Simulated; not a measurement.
# Optical spectrum of KF (Carobbiite), level by level

How far do the settings move the optical read-outs of KF (Carobbiite)?

Main program and level: unnamed code; DFT, PBE, plane-wave PAW, default files, scalar-relativistic, independent-particle optical response without local fields.

In doubt: masses and optical values from hybrid runs of this build are listed as unsure, which bears on optical spectra.

## (1) Set-up

The structure is cubic, space group Fm-3m (No. 225). Conventional cell: a = 5.344 Å, b = 5.344 Å, c = 5.344 Å, α = 90.00°, β = 90.00°, γ = 90.00°. K has 6 F at 2.67 Å nearest. Nearest to F lie 6 K at 2.67 Å. Farther neighbours and most contacts between anions are not listed.

## (2) Spectrum

With the density converged, the vertical transitions are summed over the zone.

Contents of input.yaml:

```yaml
crystal:
  lattice:
    - [0.0, 2.67185, 2.67185]
    - [2.67185, 0.0, 2.67185]
    - [2.67185, 2.67185, 0.0]
  atoms:
    - { symbol: K, position: [0.0, 0.0, 0.0] }
    - { symbol: F, position: [0.5, 0.5, 0.5] }
kpoints:
  mp_grid: { grid: [7, 7, 7] }
scf:
  occupations: { method: fixed }
hamiltonian:
  xc: pbe
  pseudopotentials: { kind: paw }
output:
  optics:
    e_range: [0, 20]
    de: 0.05
    sigma: 0.1
    nscf_kmesh: { grid: [8, 8, 8] }
    bands: { spectra_wanted_up_to: 20 }
```

The run is started by

```bash
dft run input.yaml --threads 4 --pin off --max-ram 8192MiB --backend cpu --events-out ev --progress --plain --runs-dir out
```

Numbers of over 12 decimals in the logs are rounded to 6 here.

Log:

```text
[...]
Crystal: 2 atoms, lattice volume = 38.148 Å³
Basis set: ecut = 420 eV, 725 PW (Γ)
Bands: 12, of which v1, the nominal top of the filled ones, is band 8 counted from 1 (7 counted from 0)
[...]
Space group: Fm-3m (ITA 225), of the structure as read, at distance tolerance 3.4e-5 Å
k-points: 20 of 343
[...]
preconditioner: auto → none  [insulator: Δε(μ)=6.179 eV  Ē_g=17.603 eV  n_scr=14 (ndim 8)  ℏωp=22.5 eV  f_vac=0.122  ε∞_Penn≈2.6]
[...]
SCF 1 converged in 9 iterations: F = -2348.796072 eV  dr2 = 8.06e-12
[...]
SCF converged after 9 iterations
Free energy (F): -2348.796072 eV
[...]
Fermi energy:    1.461647 eV
[...]
(head of the table of spectra)
# eps_inf(xx yy zz) = 2.105341 2.105341 2.105341
# eps_inf_bands = all
# eps_inf_summed_bands(xx yy zz) = 2.052474 2.052474 2.052474
# eps_inf_completed(xx yy zz) = 2.105341 2.105341 2.105341
# k_sum = mesh_cells
# eps2_relative_error = 0.0010
# eps_inf_relative_error = 0.0043
# f_sum_n_eff(xx yy zz) = 9.090788 9.090788 9.090788 of n_electrons = 16.000000
# f_sum_n_eff_momentum_only(xx yy zz) = 9.217629 9.217629 9.217629
# n_bands = 25
# n_bands_set_by = photon_energy
# valid_up_to_ev = 28.126792
# evaluated_top_ev = 60.150000
# all_electron_strengths = true
# band_completion = completed
# lanczos_steps = 7
# wanted_up_to_ev = 20.000000
# change_inside_cells = 0.0002 (estimated)
```

Wall time 2.4 s (4 threads of Intel Xeon Platinum 8375C at 2.90GHz (Ice Lake), shared host); peak memory 0.57 GiB; 7.6 s of CPU time.

This step gave:

| Quantity | Value |
| --- | --- |
| electronic dielectric constant ε∞, mean over x, y and z (by symmetry where fewer were run) | 2.105 |
| absorption onset, first axis (α over 10⁴ cm⁻¹, or the direct gap if that lies higher) | 6.181 eV |
| main peak of Im epsilon, first axis | 18.78 eV |
| least direct gap on the mesh | 6.181 eV |
| bands summed | 25 |
| spectra valid up to | 28.13 eV |
| program's estimate of the k-sum error in Im epsilon | 0.1 % |
| electrons in the f-sum | 9.091 |

The Im ε, any direction has structure finer than the step of the table below, so its rows give means over 0.5 eV, whole bins alone (the curve runs from 0 to 20 eV). Peaks (eV: height): 10.40: 2.06, 11.80: 1.67, 13.55: 1.42, 15.05: 1.10, 15.90: 0.826, 18.80: 3.30.

The Im ε, any direction by photon energy; means over each step:

```
photon energy (eV)  Im ε, any direction
               5.5                    0
               6.0               0.0182
               6.5                0.267
               7.0                0.412
               7.5                0.494
               8.0                0.564
               8.5                0.870
               9.0                 1.14
               9.5                 1.38
              10.0                 1.61
              10.5                 1.68
              11.0                0.502
              11.5                 1.22
              12.0                 1.25
              12.5                0.793
              13.0                 1.01
              13.5                 1.20
              14.0                0.737
              14.5                0.237
              15.0                0.733
              15.5                0.573
              16.0                0.756
              16.5                0.437
              17.0                0.411
              17.5                0.469
              18.0                 1.12
              18.5                 2.49
              19.0                 2.63
              19.5                 2.14
```

## (3) Base functional on a coarse mesh, 7×7×7

A hybrid is affordable only on a coarse mesh and without interpolation, so the base functional is run as a yardstick in that way too.

input.yaml, the sections that differ from step 2:

```yaml
kpoints:
  mp_grid: { grid: [6, 6, 6] }
scf:
  occupations: { method: fixed }
  n_extra_bands: 12
output:
  optics:
    e_range: [0, 12]
    de: 0.05
    sigma: 0.2
    nscf_kmesh: { grid: [7, 7, 7] }
    kdotp_interpolation: "off"
    bands: scf
# crystal, hamiltonian: as in step 2
```

Log:

```text
[...]
Crystal: 2 atoms, lattice volume = 38.148 Å³
Basis set: ecut = 420 eV, 725 PW (Γ)
Bands: 20, of which v1, the nominal top of the filled ones, is band 8 counted from 1 (7 counted from 0)
[...]
k-points: 16 of 216
[...]
SCF 1 converged in 10 iterations: F = -2348.796129 eV  dr2 = 8.98e-14
[...]
SCF converged after 10 iterations
Free energy (F): -2348.796129 eV
[...]
Fermi energy:    1.461666 eV
[...]
(head of the table of spectra)
# eps_inf(xx yy zz) = 2.018151 2.018151 2.018151
# eps_inf_bands = summed_by_request
# eps_inf_summed_bands(xx yy zz) = 2.018151 2.018151 2.018151
# k_sum = mesh_points (output.optics.kdotp_interpolation: off)
# eps_inf_relative_error = 0.0065
# f_sum_n_eff(xx yy zz) = 8.245495 8.245495 8.245495 of n_electrons = 16.000000
# f_sum_n_eff_momentum_only(xx yy zz) = 8.603129 8.603129 8.603129
# n_bands = 20
# valid_up_to_ev = 23.159018
# evaluated_top_ev = 53.350000
# all_electron_strengths = true
```

It took 0.99 s on 4 threads; peak memory 0.32 GiB.

Read-outs, printed or worked out from the files:

* electronic dielectric constant ε∞, mean over x, y and z (by symmetry where fewer were run): 2.018
* bands summed: 20
* spectra valid up to: 23.16 eV
* electrons in the f-sum: 8.245

The sum runs over mesh points 0.29 Å⁻¹ apart with no interpolation, so peaks are partly noise of the mesh and static values carry its error.

The runs together. Im ε against photon energy; read off at these points:

```
photon energy (eV)  base run  base functional on a coarse mesh, 7×7×7
              5.50         0                                        0
              6.00    3.6e-4                                   0.0465
              6.50     0.278                                   0.0561
              7.00     0.414                                    0.597
              7.50     0.495                                    0.354
              8.00     0.560                                     1.05
              8.50     0.891                                    0.579
              9.00      1.15                                     1.64
              9.50      1.39                                     1.48
             10.00      1.64                                     1.93
             10.40      2.06                                     1.46
             10.50      1.85                                     1.69
             11.00     0.329                                    0.362
             11.50      1.27                                     1.29
             11.80      1.67                                     1.58
             12.00      1.30                                     1.18
             12.50     0.810                                        -
             13.00      1.01                                        -
             13.50      1.39                                        -
             14.00     0.840                                        -
             14.50     0.200                                        -
             15.00      1.09                                        -
             15.50     0.582                                        -
             16.00     0.805                                        -
             16.50     0.415                                        -
             17.00     0.409                                        -
             17.50     0.463                                        -
             18.00      1.15                                        -
             18.50      2.51                                        -
             18.80      3.30                                        -
             19.00      2.52                                        -
             19.40      2.40                                        -
             19.50      2.27                                        -
             20.00     0.835                                        -
```

ε∞ goes from 2.11 to 2.02 and the least direct gap stays at 6.18 eV, in 42 % of the base run's time. The lines are 0.2 eV wide here and 0.1 eV there, which moves peaks by itself. This run lacks the estimate for the higher bands; the summed bands alone gave 2.05 in the other.

## (4) Hybrid HSE06

With a share of exact exchange the empty bands move up; the electron-hole attraction is still left out at this level.

This step: DFT, HSE06, plane-wave PAW, default files, scalar-relativistic, independent-particle optical response without local fields.

Changes to input.yaml since step 3:

```diff
@@ -14,3 +14,3 @@
 hamiltonian:
-  xc: pbe
+  xc: hse06
   pseudopotentials: { kind: paw }
@@ -22,3 +22,2 @@
     nscf_kmesh: { grid: [7, 7, 7] }
-    kdotp_interpolation: "off"
     bands: scf
```

Log:

```text
[...]
Crystal: 2 atoms, lattice volume = 38.148 Å³
Basis set: ecut = 420 eV, 725 PW (Γ)
Bands: 20, of which v1, the nominal top of the filled ones, is band 8 counted from 1 (7 counted from 0)
[...]
k-points: 16 of 216
[...]
SCF 3 converged in 6 iterations: F = -2349.491944 eV  dr2 = 8.39e-14
[...]
SCF 4 converged in 2 iterations: F = -2349.491944 eV  dr2 = 3.07e-12
[...]
Free energy (F): -2349.491944 eV
[...]
Fermi energy:    -0.128540 eV
[...]
(head of the table of spectra)
# eps_inf(xx yy zz) = 1.815988 1.815988 1.815988
# eps_inf_bands = summed_by_request
# eps_inf_summed_bands(xx yy zz) = 1.815988 1.815988 1.815988
# k_sum = mesh_points (a hybrid's exchange is known at the k-points alone)
# f_sum_n_eff(xx yy zz) = 9.117411 9.117411 9.117411 of n_electrons = 16.000000
# f_sum_n_eff_momentum_only(xx yy zz) = 7.583126 7.583126 7.583126
# n_bands = 20
# valid_up_to_ev = 20.868893
# evaluated_top_ev = 57.200000
# all_electron_strengths = true
```

Run time: 2.6 min. Hardware: 4 threads; peak memory 0.98 GiB.

Numbers from this step:

```
electronic dielectric constant ε∞, mean over x, y and z (by symmetry where fewer were run) : 1.816
least direct gap on the mesh                                                               : 8.180 eV
spectra valid up to                                                                        : 20.87 eV
electrons in the f-sum                                                                     : 9.117
```

The sum runs over mesh points 0.29 Å⁻¹ apart with no interpolation, so peaks are partly noise of the mesh and static values carry its error.

The Im ε has structure finer than the step of the table below, so its rows give means over 0.25 eV, whole bins alone (the curve runs from 0 to 12 eV). Peaks (eV: height): yardstick 6.850: 0.866, 8.000: 1.05, 8.950: 1.67, 9.600: 1.72, 10.050: 1.99, 10.550: 1.74, 11.750: 1.60; hybrid HSE06 8.850: 0.687, 10.050: 0.867, 11.050: 1.38, 11.750: 1.41.

The runs together. Im ε against photon energy; means over each step:

```
photon energy (eV)  yardstick  hybrid HSE06
              5.50     9.2e-6             0
              5.75    0.00259             0
              6.00     0.0498             0
              6.25     0.0851             0
              6.50     0.0932             0
              6.75      0.618             0
              7.00      0.581             0
              7.25      0.146             0
              7.50      0.338        7.1e-6
              7.75      0.570       0.00199
              8.00      0.952        0.0377
              8.25      0.661        0.0637
              8.50      0.579        0.0695
              8.75      0.930         0.482
              9.00       1.52         0.476
              9.25      0.960         0.118
              9.50       1.43         0.251
              9.75       1.54         0.428
             10.00       1.83         0.775
             10.25       1.51         0.554
             10.50       1.63         0.469
             10.75       1.25         0.546
             11.00      0.419          1.21
             11.25      0.606         0.979
             11.50       1.27         0.880
             11.75       1.54          1.33
```

Against “base functional on a coarse mesh, 7×7×7”: ε∞ goes from 2.02 to 1.82 and the least direct gap goes from 6.18 to 8.18 eV, at 158 times that run's time.

## (5) Functional LDA

The cell stays as it is, so only the potential changes with the functional.

This step: DFT, LDA, plane-wave PAW, default files, scalar-relativistic, independent-particle optical response without local fields.

Contents of input.yaml:

```yaml
crystal:
  lattice:
    - [0.0, 2.67185, 2.67185]
    - [2.67185, 0.0, 2.67185]
    - [2.67185, 2.67185, 0.0]
  atoms:
    - { symbol: K, position: [0.0, 0.0, 0.0] }
    - { symbol: F, position: [0.5, 0.5, 0.5] }
kpoints:
  mp_grid: { grid: [7, 7, 7] }
scf:
  occupations: { method: fixed }
hamiltonian:
  xc: lda
  pseudopotentials: { kind: paw }
output:
  optics:
    e_range: [0, 20]
    de: 0.05
    sigma: 0.1
    nscf_kmesh: { grid: [8, 8, 8] }
    bands: { spectra_wanted_up_to: 20 }
```

Log:

```text
[...]
Crystal: 2 atoms, lattice volume = 38.148 Å³
Basis set: ecut = 420 eV, 725 PW (Γ)
Bands: 12, of which v1, the nominal top of the filled ones, is band 8 counted from 1 (7 counted from 0)
[...]
k-points: 20 of 343
[...]
SCF 1 converged in 8 iterations: F = -2292.733311 eV  dr2 = 5.72e-13
[...]
SCF converged after 8 iterations
Free energy (F): -2292.733311 eV
[...]
Fermi energy:    1.008058 eV
[...]
(head of the table of spectra)
# eps_inf(xx yy zz) = 2.167016 2.167016 2.167016
# eps_inf_bands = all
# eps_inf_summed_bands(xx yy zz) = 2.116651 2.116651 2.116651
# eps_inf_completed(xx yy zz) = 2.167016 2.167016 2.167016
# k_sum = mesh_cells
# eps2_relative_error = 0.0010
# eps_inf_relative_error = 0.0042
# f_sum_n_eff(xx yy zz) = 9.176715 9.176715 9.176715 of n_electrons = 16.000000
# f_sum_n_eff_momentum_only(xx yy zz) = 9.342175 9.342175 9.342175
# n_bands = 26
# n_bands_set_by = photon_energy
# valid_up_to_ev = 28.078019
# evaluated_top_ev = 60.250000
# all_electron_strengths = true
# band_completion = completed
# lanczos_steps = 7
# wanted_up_to_ev = 20.000000
# change_inside_cells = 0.0003 (estimated)
```

The job ended after 2.3 s (4 threads; peak memory 0.57 GiB; 7.5 s of CPU time).

This step gave:

- electronic dielectric constant ε∞, mean over x, y and z (by symmetry where fewer were run): 2.167
- absorption onset, first axis (α over 10⁴ cm⁻¹, or the direct gap if that lies higher): 5.808 eV
- main peak of Im epsilon, first axis: 18.25 eV
- least direct gap on the mesh: 5.808 eV
- bands summed: 26
- spectra valid up to: 28.08 eV
- electrons in the f-sum: 9.177

The Im ε has structure finer than the step of the table below, so its rows give means over 1 eV, whole bins alone (the curve runs from 0 to 20 eV). Peaks (eV: height): base run 10.4: 2.06, 11.8: 1.67, 13.6: 1.42, 15.1: 1.10, 15.9: 0.826, 18.8: 3.30; functional LDA 10.2: 2.11, 11.7: 1.64, 13.5: 1.39, 14.8: 1.23, 15.7: 0.965, 18.2: 3.09.

The runs together. Table of Im ε by photon energy; means over each step:

```
photon energy (eV)  base run  functional LDA
                 5         0               0
                 6    0.0622           0.204
                 7     0.405           0.506
                 8     0.603           0.785
                 9      1.14            1.33
                10      1.66            1.72
                11     0.845           0.691
                12      1.16            1.09
                13      1.03            1.06
                14     0.740           0.762
                15     0.529           0.767
                16     0.671           0.678
                17     0.416           0.579
                18      1.19            2.31
                19      2.63            1.96
```

ε∞ goes from 2.11 to 2.17, the least direct gap goes from 6.18 to 5.81 eV, the onset goes from 6.18 to 5.81 eV and the main peak goes from 18.8 to 18.3 eV, at about the same cost.

(Continued in part 2 of 2.)

[Logs are printed without paths, hosts, clocks, repeated set-up lines and the standing remarks that a program may print on its own settings, such as how far it seeks lower states.]

[Hosts, paths, dates, database ids (printed as entryN), source tags and the programs' standing remarks are cut or masked in the printed files.]
